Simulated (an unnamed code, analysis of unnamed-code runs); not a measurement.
# Preparing K2TiF6 (P-3m1) as a host crystal, part 2 of 3

Aim: the runs on the perfect crystal K2TiF6 (P-3m1) that a defect calculation needs first.

unnamed code; plane-wave PAW DFT, r2SCAN; relaxation of the host's cell and atoms; PAW set soft_1 (the session's first sound run).

So far: The structure; Host cell relaxation; Primitive cell on a dense mesh.

### Step 4. Self-consistent run

This step: plane-wave PAW DFT, r2SCAN; single point of the defect-free supercell, a test of its k-points; PAW set soft_1 (unnamed code).

System of this step: K2TiF6 (P-3m1). The cell holds 54 atoms: 12 K, 6 Ti and 36 F. Cell: a = 9.876 Å, b = 9.876 Å, c = 9.207 Å, α = 90.0°, β = 90.0°, γ = 120.0°.

The input, pristine.sampling/input.yaml:

```yaml
crystal:
  lattice:
    - [8.5530738479, 4.9381194885, 0.0]
    - [-8.5530738479, 4.9381194885, 0.0]
    - [0.0, 0.0, 9.2071261593]
  atoms:
    - { symbol: K, position: [0.0, 0.6666666667, 0.35015226] }
    - { symbol: K, position: [0.3333333333, 0.3333333334, 0.35015226] }
    - { symbol: K, position: [0.6666666667, 0.0, 0.35015226] }
    - { symbol: K, position: [0.0, 0.3333333333, 0.14984774] }
    - { symbol: K, position: [0.3333333333, 0.0, 0.14984774] }
    - { symbol: K, position: [0.6666666667, 0.6666666666, 0.14984774] }
    - { symbol: Ti, position: [0.0, 0.0, 0.0] }
    - { symbol: Ti, position: [0.3333333333, 0.6666666667, 0.0] }
    - { symbol: Ti, position: [0.6666666667, 0.3333333333, 0.0] }
    - { symbol: F, position: [0.1576401922, 0.0, 0.3867069416] }
    - { symbol: F, position: [0.4909735255, 0.6666666667, 0.3867069416] }
    - { symbol: F, position: [0.8243068589, 0.3333333333, 0.3867069416] }
    - { symbol: F, position: [0.0, 0.1576401922, 0.3867069416] }
    - { symbol: F, position: [0.3333333333, 0.8243068589, 0.3867069416] }
    - { symbol: F, position: [0.6666666667, 0.4909735255, 0.3867069416] }
    - { symbol: F, position: [0.1756931411, 0.5090264745, 0.3867069416] }
    - { symbol: F, position: [0.5090264745, 0.1756931411, 0.3867069416] }
    - { symbol: F, position: [0.8423598078, 0.8423598078, 0.3867069416] }
    - { symbol: F, position: [0.1576401922, 0.1576401922, 0.1132930584] }
    - { symbol: F, position: [0.4909735255, 0.8243068589, 0.1132930584] }
    - { symbol: F, position: [0.8243068589, 0.4909735255, 0.1132930584] }
    - { symbol: F, position: [0.1756931411, 0.6666666667, 0.1132930584] }
    - { symbol: F, position: [0.5090264745, 0.3333333333, 0.1132930584] }
    - { symbol: F, position: [0.8423598078, 0.0, 0.1132930584] }
    - { symbol: F, position: [0.0, 0.8423598078, 0.1132930584] }
    - { symbol: F, position: [0.3333333333, 0.5090264745, 0.1132930584] }
    - { symbol: F, position: [0.6666666667, 0.1756931411, 0.1132930584] }
    - { symbol: K, position: [0.0, 0.6666666667, 0.85015226] }
    - { symbol: K, position: [0.3333333333, 0.3333333334, 0.85015226] }
    - { symbol: K, position: [0.6666666667, 0.0, 0.85015226] }
    - { symbol: K, position: [0.0, 0.3333333333, 0.64984774] }
    - { symbol: K, position: [0.3333333333, 0.0, 0.64984774] }
    - { symbol: K, position: [0.6666666667, 0.6666666666, 0.64984774] }
    - { symbol: Ti, position: [0.0, 0.0, 0.5] }
    - { symbol: Ti, position: [0.3333333333, 0.6666666667, 0.5] }
    - { symbol: Ti, position: [0.6666666667, 0.3333333333, 0.5] }
    - { symbol: F, position: [0.1576401922, 0.0, 0.8867069416] }
    - { symbol: F, position: [0.4909735255, 0.6666666667, 0.8867069416] }
    - { symbol: F, position: [0.8243068589, 0.3333333333, 0.8867069416] }
    - { symbol: F, position: [0.0, 0.1576401922, 0.8867069416] }
    - { symbol: F, position: [0.3333333333, 0.8243068589, 0.8867069416] }
    - { symbol: F, position: [0.6666666667, 0.4909735255, 0.8867069416] }
    - { symbol: F, position: [0.1756931411, 0.5090264745, 0.8867069416] }
    - { symbol: F, position: [0.5090264745, 0.1756931411, 0.8867069416] }
    - { symbol: F, position: [0.8423598078, 0.8423598078, 0.8867069416] }
    - { symbol: F, position: [0.1576401922, 0.1576401922, 0.6132930584] }
    - { symbol: F, position: [0.4909735255, 0.8243068589, 0.6132930584] }
    - { symbol: F, position: [0.8243068589, 0.4909735255, 0.6132930584] }
    - { symbol: F, position: [0.1756931411, 0.6666666667, 0.6132930584] }
    - { symbol: F, position: [0.5090264745, 0.3333333333, 0.6132930584] }
    - { symbol: F, position: [0.8423598078, 0.0, 0.6132930584] }
    - { symbol: F, position: [0.0, 0.8423598078, 0.6132930584] }
    - { symbol: F, position: [0.3333333333, 0.5090264745, 0.6132930584] }
    - { symbol: F, position: [0.6666666667, 0.1756931411, 0.6132930584] }
basis:
  ecutwfc: 500
  xc_grid: 2
hamiltonian:
  xc: r2scan
  pseudopotentials: { kind: paw, paw: { folder: soft_1 } }
kpoints:
  mp_grid: { grid: [1, 1, 1] }
scf:
  occupations: { method: fermi_dirac, width: 0.01 }
  max_iter: 80
```

Launch:

```console
$ dft run input.yaml --threads 4 --pin off --max-ram 7536MiB --backend cpu --events-out ev --progress --plain --runs-dir out
```

Numbers of over 12 decimals in the logs are rounded to 6 here.

What it wrote:

```text
[...]
Crystal: 54 atoms, lattice volume = 777.746 Å³
Basis set: ecut = 500 eV, 19761 PW (Γ), exchange–correlation on 150×150×144 points (8 copies of the dense FFT grid, shifted against one another)
Bands: 270, of which v1, the nominal top of the filled ones, is band 216 counted from 1 (215 counted from 0)
Symmetry: 72 space group operations
[...]
k-points: 1
[...]
SCF iter   1: F=—  HF=-62799.696126 eV  |F-HF|=—  |Δ(HF+E_count)|=         —  Δρ=1.09e-1  dr2=9.03e1  dr2_τ=1.99e0  ethr=3.10e-3  ⟨swp⟩=5.0  Hψ=936  notcnv=0  defer=22
[...]
SCF iter   9: F=-62773.633980 eV  HF=-62773.633980 eV  |F-HF|=4.63e-8  |Δ(HF+E_count)|=   3.44e-6  Δρ=7.91e-6  dr2=4.76e-7  dr2_τ=2.56e-8  ethr=1.80e-10  ⟨swp⟩=1.0  Hψ=732  notcnv=0
SCF 1 converged in 9 iterations: F = -62773.633980 eV  dr2 = 4.76e-7
[...]
SCF converged after 9 iterations
Free energy (F): -62773.633980 eV
[...]
Internal energy: -62773.633980 eV  (E = F + TS)
E sigma→0 (E₀):  -62773.633980 eV
Fermi energy:    3.881820 eV
[...]
```

The job ended after 8.6 s (4 threads of Arm Neoverse V1, shared host; peak memory 1.3 GiB; 33 s of CPU time).

Numbers from this step:

* energy over dense mesh: 6.51e-4 eV/atom

### Step 5. Defect free supercell relaxed from its symmetric sites

This cell, the one that will hold the defects, is built from the relaxed host. Its coarser k-points can move the atoms a little, so it is relaxed from the symmetric sites, as the reference for the test of stability.

This step: plane-wave PAW DFT, r2SCAN; relaxation of the defect-free supercell from its symmetric sites; PAW set soft_1 (unnamed code).

pristine.symmetric/input.yaml, as its differences from pristine.sampling/input.yaml of step 4:

```diff
@@ -71 +71,12 @@
   max_iter: 80
+output:
+  forces: true
+relax:
+  f_tol: 0.01
+  max_steps: 60
+  escape_saddle: false
+checkpoint:
+  write: "../pristine.symmetric.run"
+  compress: false
+  write_wavefunctions: false
+  write_every: 100000
```

What it wrote:

```text
[...]
Crystal: 54 atoms, lattice volume = 777.746 Å³
Basis set: ecut = 500 eV, 19761 PW (Γ), exchange–correlation on 150×150×144 points (8 copies of the dense FFT grid, shifted against one another)
Bands: 270, of which v1, the nominal top of the filled ones, is band 216 counted from 1 (215 counted from 0)
Symmetry: 72 space group operations
[...]
k-points: 1
[...]
SCF iter   1: F=—  HF=-62799.696126 eV  |F-HF|=—  |Δ(HF+E_count)|=         —  Δρ=1.09e-1  dr2=9.03e1  dr2_τ=1.99e0  ethr=3.10e-3  ⟨swp⟩=5.0  Hψ=936  notcnv=0  defer=22
[...]
SCF iter   9: F=-62773.633980 eV  HF=-62773.633980 eV  |F-HF|=4.72e-8  |Δ(HF+E_count)|=   3.44e-6  Δρ=7.89e-6  dr2=4.74e-7  dr2_τ=2.56e-8  ethr=5.79e-10  ⟨swp⟩=4.0  Hψ=708  notcnv=0
SCF 1 converged in 9 iterations: F = -62773.633980 eV  dr2 = 4.74e-7
[...]
relax step   1: F+E_penalty+E_count = -62773.63397989 eV  Δ(F+E_penalty+E_count) = +0.000e0 eV  max|allowed force component| = 3.430e-3 eV/Å  Δτ_max = 0.0000 Å  (9 SCF iters, dr2 threshold 2.50e-6 eV, accepted)
[...]
SCF iter   3: F=-62773.633980 eV  HF=-62773.633980 eV  |F-HF|=3.83e-9  |Δ(HF+E_count)|=   6.29e-8  Δρ=2.55e-6  dr2=7.12e-8  dr2_τ=3.65e-9  ethr=2.31e-11  ⟨swp⟩=3.0  Hψ=692  notcnv=0
SCF 2 converged in 3 iterations: F = -62773.633980 eV  dr2 = 7.12e-8
relax step   2: F+E_penalty+E_count = -62773.63397998 eV  Δ(F+E_penalty+E_count) = -9.370e-8 eV  max|allowed force component| = 3.425e-3 eV/Å  Δτ_max = 0.0000 Å  (3 SCF iters, accepted)
[...]
SCF iter   2: F=-62773.633980 eV  HF=-62773.633980 eV  |F-HF|=3.13e-9  |Δ(HF+E_count)|=   7.11e-9  Δρ=1.48e-6  dr2=2.82e-8  dr2_τ=1.41e-9  ethr=1.65e-11  ⟨swp⟩=3.0  Hψ=700  notcnv=0
SCF 3 converged in 2 iterations: F = -62773.633980 eV  dr2 = 2.82e-8
SCF converged after 2 iterations
Free energy (F): -62773.633980 eV
[...]
Internal energy: -62773.633980 eV  (E = F + TS)
E sigma→0 (E₀):  -62773.633980 eV
Fermi energy:    3.881722 eV
[...]
--- Forces (eV/Å), atoms counted from 1 ---
  atom   1  K     -0.00000000    -0.00000000    -0.00317066
  atom   2  K     -0.00000000    -0.00000000    -0.00317066
  atom   3  K     -0.00000000    -0.00000000    -0.00317066
  atom   4  K      0.00000000     0.00000000     0.00317066
  atom   5  K      0.00000000     0.00000000     0.00317066
  atom   6  K      0.00000000     0.00000000     0.00317066
  atom   7  Ti     0.00000000    -0.00000000    -0.00000000
  atom   8  Ti    -0.00000000    -0.00000000     0.00000000
  atom   9  Ti     0.00000000     0.00000000    -0.00000000
  atom  10  F      0.00053370     0.00030813     0.00342745
  atom  11  F      0.00053370     0.00030813     0.00342745
  atom  12  F      0.00053370     0.00030813     0.00342745
  atom  13  F     -0.00053370     0.00030813     0.00342745
  atom  14  F     -0.00053370     0.00030813     0.00342745
  atom  15  F     -0.00053370     0.00030813     0.00342745
  atom  16  F      0.00000000    -0.00061626     0.00342745
  atom  17  F      0.00000000    -0.00061626     0.00342745
  atom  18  F      0.00000000    -0.00061626     0.00342745
  atom  19  F     -0.00000000     0.00061626    -0.00342745
  atom  20  F     -0.00000000     0.00061626    -0.00342745
  atom  21  F     -0.00000000     0.00061626    -0.00342745
  atom  22  F     -0.00053370    -0.00030813    -0.00342745
  atom  23  F     -0.00053370    -0.00030813    -0.00342745
  atom  24  F     -0.00053370    -0.00030813    -0.00342745
  atom  25  F      0.00053370    -0.00030813    -0.00342745
  atom  26  F      0.00053370    -0.00030813    -0.00342745
  atom  27  F      0.00053370    -0.00030813    -0.00342745
  atom  28  K     -0.00000000    -0.00000000    -0.00317066
  atom  29  K     -0.00000000    -0.00000000    -0.00317066
  atom  30  K     -0.00000000    -0.00000000    -0.00317066
  atom  31  K      0.00000000     0.00000000     0.00317066
  atom  32  K      0.00000000     0.00000000     0.00317066
  atom  33  K      0.00000000     0.00000000     0.00317066
  atom  34  Ti     0.00000000    -0.00000000     0.00000000
  atom  35  Ti     0.00000000    -0.00000000     0.00000000
  atom  36  Ti    -0.00000000    -0.00000000    -0.00000000
  atom  37  F      0.00053370     0.00030813     0.00342745
  atom  38  F      0.00053370     0.00030813     0.00342745
  atom  39  F      0.00053370     0.00030813     0.00342745
  atom  40  F     -0.00053370     0.00030813     0.00342745
  atom  41  F     -0.00053370     0.00030813     0.00342745
  atom  42  F     -0.00053370     0.00030813     0.00342745
  atom  43  F      0.00000000    -0.00061626     0.00342745
  atom  44  F      0.00000000    -0.00061626     0.00342745
  atom  45  F      0.00000000    -0.00061626     0.00342745
  atom  46  F     -0.00000000     0.00061626    -0.00342745
  atom  47  F     -0.00000000     0.00061626    -0.00342745
  atom  48  F     -0.00000000     0.00061626    -0.00342745
  atom  49  F     -0.00053370    -0.00030813    -0.00342745
  atom  50  F     -0.00053370    -0.00030813    -0.00342745
  atom  51  F     -0.00053370    -0.00030813    -0.00342745
  atom  52  F      0.00053370    -0.00030813    -0.00342745
  atom  53  F      0.00053370    -0.00030813    -0.00342745
  atom  54  F      0.00053370    -0.00030813    -0.00342745
  max |Σ_I F_I| component: 7.81e-18 eV/Å
--- Relaxed structure (2 steps of the walk, 2 accepted, 0 SCFs on fresh bases) ---
  F+E_penalty+E_count = -62773.63397998 eV   max|allowed force component| = 3.425e-3 eV/Å
  atoms:
    - { symbol: K, position: [0.0, 0.666667, 0.35015226] }
    - { symbol: K, position: [0.333333, 0.333333, 0.35015226] }
    - { symbol: K, position: [0.666667, 0.0, 0.35015226] }
    - { symbol: K, position: [0.0, 0.333333, 0.149848] }
    - { symbol: K, position: [0.333333, 0.0, 0.149848] }
    - { symbol: K, position: [0.666667, 0.666667, 0.149848] }
    - { symbol: Ti, position: [0.0, 0.0, 0.0] }
    - { symbol: Ti, position: [0.333333, 0.666667, 0.0] }
    - { symbol: Ti, position: [0.666667, 0.333333, 0.0] }
    - { symbol: F, position: [0.1576401922, 0.0, 0.3867069416] }
    - { symbol: F, position: [0.490974, 0.666667, 0.3867069416] }
    - { symbol: F, position: [0.824307, 0.333333, 0.3867069416] }
    - { symbol: F, position: [0.0, 0.1576401922, 0.3867069416] }
    - { symbol: F, position: [0.333333, 0.824307, 0.3867069416] }
    - { symbol: F, position: [0.666667, 0.490974, 0.3867069416] }
    - { symbol: F, position: [0.175693, 0.509026, 0.3867069416] }
    - { symbol: F, position: [0.509026, 0.175693, 0.3867069416] }
    - { symbol: F, position: [0.8423598078, 0.8423598078, 0.3867069416] }
    - { symbol: F, position: [0.1576401922, 0.1576401922, 0.113293] }
    - { symbol: F, position: [0.490974, 0.824307, 0.113293] }
    - { symbol: F, position: [0.824307, 0.490974, 0.113293] }
    - { symbol: F, position: [0.175693, 0.666667, 0.113293] }
    - { symbol: F, position: [0.509026, 0.333333, 0.113293] }
    - { symbol: F, position: [0.8423598078, 0.0, 0.113293] }
    - { symbol: F, position: [0.0, 0.8423598078, 0.113293] }
    - { symbol: F, position: [0.333333, 0.509026, 0.113293] }
    - { symbol: F, position: [0.666667, 0.175693, 0.113293] }
    - { symbol: K, position: [0.0, 0.666667, 0.85015226] }
    - { symbol: K, position: [0.333333, 0.333333, 0.85015226] }
    - { symbol: K, position: [0.666667, 0.0, 0.85015226] }
    - { symbol: K, position: [0.0, 0.333333, 0.649848] }
    - { symbol: K, position: [0.333333, 0.0, 0.649848] }
    - { symbol: K, position: [0.666667, 0.666667, 0.649848] }
    - { symbol: Ti, position: [0.0, 0.0, 0.5] }
    - { symbol: Ti, position: [0.333333, 0.666667, 0.5] }
    - { symbol: Ti, position: [0.666667, 0.333333, 0.5] }
    - { symbol: F, position: [0.1576401922, 0.0, 0.886707] }
    - { symbol: F, position: [0.490974, 0.666667, 0.886707] }
    - { symbol: F, position: [0.824307, 0.333333, 0.886707] }
    - { symbol: F, position: [0.0, 0.1576401922, 0.886707] }
    - { symbol: F, position: [0.333333, 0.824307, 0.886707] }
    - { symbol: F, position: [0.666667, 0.490974, 0.886707] }
    - { symbol: F, position: [0.175693, 0.509026, 0.886707] }
    - { symbol: F, position: [0.509026, 0.175693, 0.886707] }
    - { symbol: F, position: [0.8423598078, 0.8423598078, 0.886707] }
    - { symbol: F, position: [0.1576401922, 0.1576401922, 0.6132930584] }
    - { symbol: F, position: [0.490974, 0.824307, 0.6132930584] }
    - { symbol: F, position: [0.824307, 0.490974, 0.6132930584] }
    - { symbol: F, position: [0.175693, 0.666667, 0.6132930584] }
    - { symbol: F, position: [0.509026, 0.333333, 0.6132930584] }
    - { symbol: F, position: [0.8423598078, 0.0, 0.6132930584] }
    - { symbol: F, position: [0.0, 0.8423598078, 0.6132930584] }
    - { symbol: F, position: [0.333333, 0.509026, 0.6132930584] }
    - { symbol: F, position: [0.666667, 0.175693, 0.6132930584] }
```

Elapsed: 15 s, on 4 threads; peak memory 1.3 GiB; 59 s of CPU time.

No atom moved by 0.005 Å in the relaxation.

(Part 2 of 3 ends here.)

[Logs are printed without paths, hosts, clocks, repeated set-up lines and the standing remarks that a program may print on its own settings, such as how far it seeks lower states.]

[Hosts, paths, dates, database ids (printed as entryN), source tags and the programs' standing remarks are cut or masked in the printed files.]

[Runs of the host that timed out are not shown.]

[For some hosts the program warned that the k-mesh of the response run may be too coarse for force constants and the static dielectric constant; such warnings are not always shown.]
